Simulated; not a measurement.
# CmAs: which magnetic order is lowest

Wanted: the moments of CmAs and the energy of each order that was tried.

Method: LDA; plane-wave spin-polarised DFT, collinear, default PAW files, self-consistent single point.

This is a report of a sequence of runs, with most program output left out.

In doubt: an open 5f shell, unless half filled, can sit in one of many states (steps 2, 3, 4), so energies may not be the lowest and differences between runs may mislead.

**1. The structure**

It takes space group Fm-3m (No. 225, cubic). The conventional cell has a = 5.901 Å, b = 5.901 Å, c = 5.901 Å, α = 90.00°, β = 90.00°, γ = 90.00°. Cm has 6 As at 2.95 Å nearest. Nearest to As lie 6 Cm at 2.95 Å. Farther neighbours are not listed.

**2. Run 1 (ferro +)**

A self-consistent run from these starting moments shows which magnetic state they lead to.

All moments start parallel, the simplest order.

Contents of input.yaml:

```yaml
crystal:
  lattice:
    - [0.0, 2.9505, 2.9505]
    - [2.9505, 0.0, 2.9505]
    - [2.9505, 2.9505, 0.0]
  atoms:
    - { symbol: Cm, position: [0.5, 0.5, 0.5], spin: 7.0 }
    - { symbol: As, position: [0.0, 0.0, 0.0] }
magnetization:
  spin_polarized: true
kpoints:
  mp_grid: { grid: [10, 10, 10] }
hamiltonian:
  xc: lda
scf:
  occupations: { method: fermi_dirac, width: 0.05 }
  lower_state_search: "off"
checkpoint:
  write: ground.run
  compress: false
  write_wavefunctions: false
  write_every: 100000
output:
  write_density: true
  write_potential: true
  elf: true
  volumetric_format: npy
```

Launch:

```bash
dft run input.yaml --threads 4 --pin off --max-ram 8192MiB --backend cpu --events-out ev --progress --plain --runs-dir out
```

Run time: 2.3 s. Hardware: 4 threads of Intel Xeon 6975P-C (Granite Rapids), shared host; peak memory 0.46 GiB.

Site moment by atom:

```
atom  site moment (μB)
 Cm1              6.66
 As2             -0.06
```

The run ends ferromagnetic, with moments up to 6.66 μB.

Spin density in the ac plane of the conventional cell at fractional y = 0.000, with atoms of Cm and As within 0.2 Å of it.

Ten even steps from '0' (-0.01 × 1e0 e/Å³) to '9' (8.33 × 1e0 e/Å³), each cell a mean:
```
0000001573000000
0000000121000000
0000000000000000
0000000000000000
0000000000000000
0000000000000000
4100000000000013
9400000000000027
7300000000000015
2100000000000001
0000000000000000
0000000000000000
0000000000000000
0000000000000000
0000001341000000
0000002794000000
```
Columns run along a (5.9 Å), rows up along c (5.9 Å), edges of the conventional cell, whose origin can differ from the input's. Atoms in or near the plane, at fractional coordinates: Cm at (0.50, 0.00), Cm at (0.00, 0.50), As at (0.00, 0.00), As at (0.50, 0.50).

Valence density in the ac plane of the conventional cell at fractional y = 0.000, with atoms of Cm and As within 0.2 Å of it. It is the smooth field of the valence electrons, not physical close to the nuclei.

Ten steps, logarithmic in the rise over the least value, from '0' (0 e/Å³) to '9' (25 e/Å³), each cell a mean:
```
9631135776411248
5311014554210124
2110001332100012
1000000111000001
2100001111000011
4310011332100124
6531013675211246
8642125997311357
7641124896311357
5421012453110145
3210001221100013
1100000110000001
1100001121000011
3210012443100113
7521124665310136
9731135786421259
```
Columns run along a (5.9 Å), rows up along c (5.9 Å), edges of the conventional cell, whose origin can differ from the input's. Atoms in or near the plane, at fractional coordinates: Cm at (0.50, 0.00), Cm at (0.00, 0.50), As at (0.00, 0.00), As at (0.50, 0.50).

ELF in the ac plane of the conventional cell at fractional y = 0.000, with atoms of Cm and As within 0.2 Å of it. It is the smooth field of the valence electrons, not physical close to the nuclei.

Ten even steps from '0' (0.11) to '9' (0.68), each cell a mean:
```
2697257436725983
7997137778514998
9995003564103799
5432001221101345
3200257777630012
7630399999961157
5762499647971486
2573597214972673
3672598326972574
7851499879971377
6410379999950035
2110134554320012
7763001232002577
9996115776303999
4797148657624996
1497267325735972
```
Columns run along a (5.9 Å), rows up along c (5.9 Å), edges of the conventional cell, whose origin can differ from the input's. Atoms in or near the plane, at fractional coordinates: Cm at (0.50, 0.00), Cm at (0.00, 0.50), As at (0.00, 0.00), As at (0.50, 0.50).

**3. Run 2 (antiferro q=(0,1/2,1/2) +−)**

Wavevectors q are in fractions of the reciprocal vectors of the first cell as typed.

Opposed moments come next; the k mesh has the same density, so that energies compare.

This order needs a doubled cell of 4 atoms.

input.yaml, the sections that differ from step 2:

```yaml
crystal:
  lattice:
    - [0.0, 2.9505, 2.9505]
    - [5.901, 0.0, 5.901]
    - [5.901, 2.9505, 2.9505]
  atoms:
    - { symbol: Cm, position: [0.5, 0.0, 0.5], spin: 7.0 }
    - { symbol: Cm, position: [0.5, 0.5, 0.5], spin: -7.0 }
    - { symbol: As, position: [0.0, 0.0, 0.0] }
    - { symbol: As, position: [0.0, 0.5, 0.0] }
kpoints:
  mp_grid: { grid: [10, 5, 10] }
# magnetization, hamiltonian, scf, checkpoint: as in step 2
# output: removed
```

The job ended after 4.1 s (4 threads; peak memory 0.74 GiB).

Site moment by atom:

```
atom  site moment (μB)
 Cm1              6.61
 Cm2             -6.61
 As3              0.04
 As4             -0.04
```

The run ends antiferromagnetic, with moments up to 6.61 μB.

**4. Start 3: antiferro q=(0,0,1/2) +−**

The density is converged from the given moments; the state reached depends on that start.

The cell is doubled to 4 atoms to hold this order.

This run holds the same structure in another cell (b 8.345 → 4.173 Å, c 7.227 → 8.345 Å, α 30.0 → 60.0°, β 54.7 → 60.0°).

input.yaml, the sections that differ from step 3:

```yaml
crystal:
  lattice:
    - [0.0, 2.9505, 2.9505]
    - [2.9505, 0.0, 2.9505]
    - [5.901, 5.901, 0.0]
  atoms:
    - { symbol: Cm, position: [0.5, 0.5, 0.25], spin: 7.0 }
    - { symbol: Cm, position: [0.5, 0.5, 0.75], spin: -7.0 }
    - { symbol: As, position: [0.0, 0.0, 0.0] }
    - { symbol: As, position: [0.0, 0.0, 0.5] }
kpoints:
  mp_grid: { grid: [10, 10, 5] }
# magnetization, hamiltonian, scf, checkpoint: as in step 3
```

Run time: 3.1 s. Hardware: 4 threads; peak memory 0.73 GiB.

Site moment by atom:

```
atom  site moment (μB)
 Cm1              6.62
 Cm2             -6.62
 As3              0.00
 As4              0.00
```

The run ends antiferromagnetic, with moments up to 6.62 μB, 4.13 meV an atom above the first run in free energy.

**5. Energies of the orders**

Lowest of the starts tried; no proof of the ground state. Ranking, by row:

```
               typed order        final state  order kept  energy over the lowest (meV an atom)  energy (meV a magnetic atom)  largest moment (μB)  net moment (μB a cell)  atoms
                   ferro +      ferromagnetic         yes                                     0                             0                6.661                   6.949      2
antiferro q=(0,1/2,1/2) +-  antiferromagnetic         yes                                 0.037                         0.073                6.611                       0      4
  antiferro q=(0,0,1/2) +-  antiferromagnetic         yes                                 4.135                          8.27                 6.62                       0      4
```

**6. Results**

```
lowest state found                : ferromagnetic (typed ferro +)
largest site moment in that state : 6.66 μB
net moment a cell in that state   : 6.95 μB
next state                        : antiferromagnetic, 0.0734 meV a magnetic atom higher
```

What this shows: Of the runs that finished, the ferromagnetic state from the start «ferro +» lies lowest, with moments up to 6.66 μB, 0.073 meV a magnetic atom below the next, an antiferromagnetic state. The two lowest states lie so close that the mesh, the functional or spin–orbit coupling could swap them. The moments on Cm change by no more than 1 % between the orders, so they keep their size. The smearing matters: by the energies extrapolated to zero width, «antiferro q=(0,1/2,1/2) +−» would come first. These are free energies at a smearing of 0.05 eV.

**Limits.** Only free energies at a smearing of 0.05 eV are compared; with states at the Fermi level the differences shift at zero width. Only the starts of this study were tried, which is no proof of the ground state: further patterns and wavevectors are not in the ranking. The cell is a database entry; whether it is the phase that this substance takes at low temperature was not checked, so the results belong to this structure alone. The program's own search for lower states was off in the run that this rests on. Open f shells have many stationary orbital fillings and no spin–orbit coupling acts here, so the state need not be the lowest and spin-only moments miss the orbital part.

[Logs and program files are shortened in this print: banners, set-up blocks, solver, clock and traceback lines can be left out without a mark of their own.]

[Logs are printed without paths, hosts, clocks, repeated set-up lines and the standing remarks that a program may print on its own settings, such as how far it seeks lower states.]

[Hosts, paths, dates, database ids (printed as entryN), source tags and the programs' standing remarks are cut or masked in the printed files.]

[Where a cell is said to come from a database of computed structures, the database is the Materials Project.]
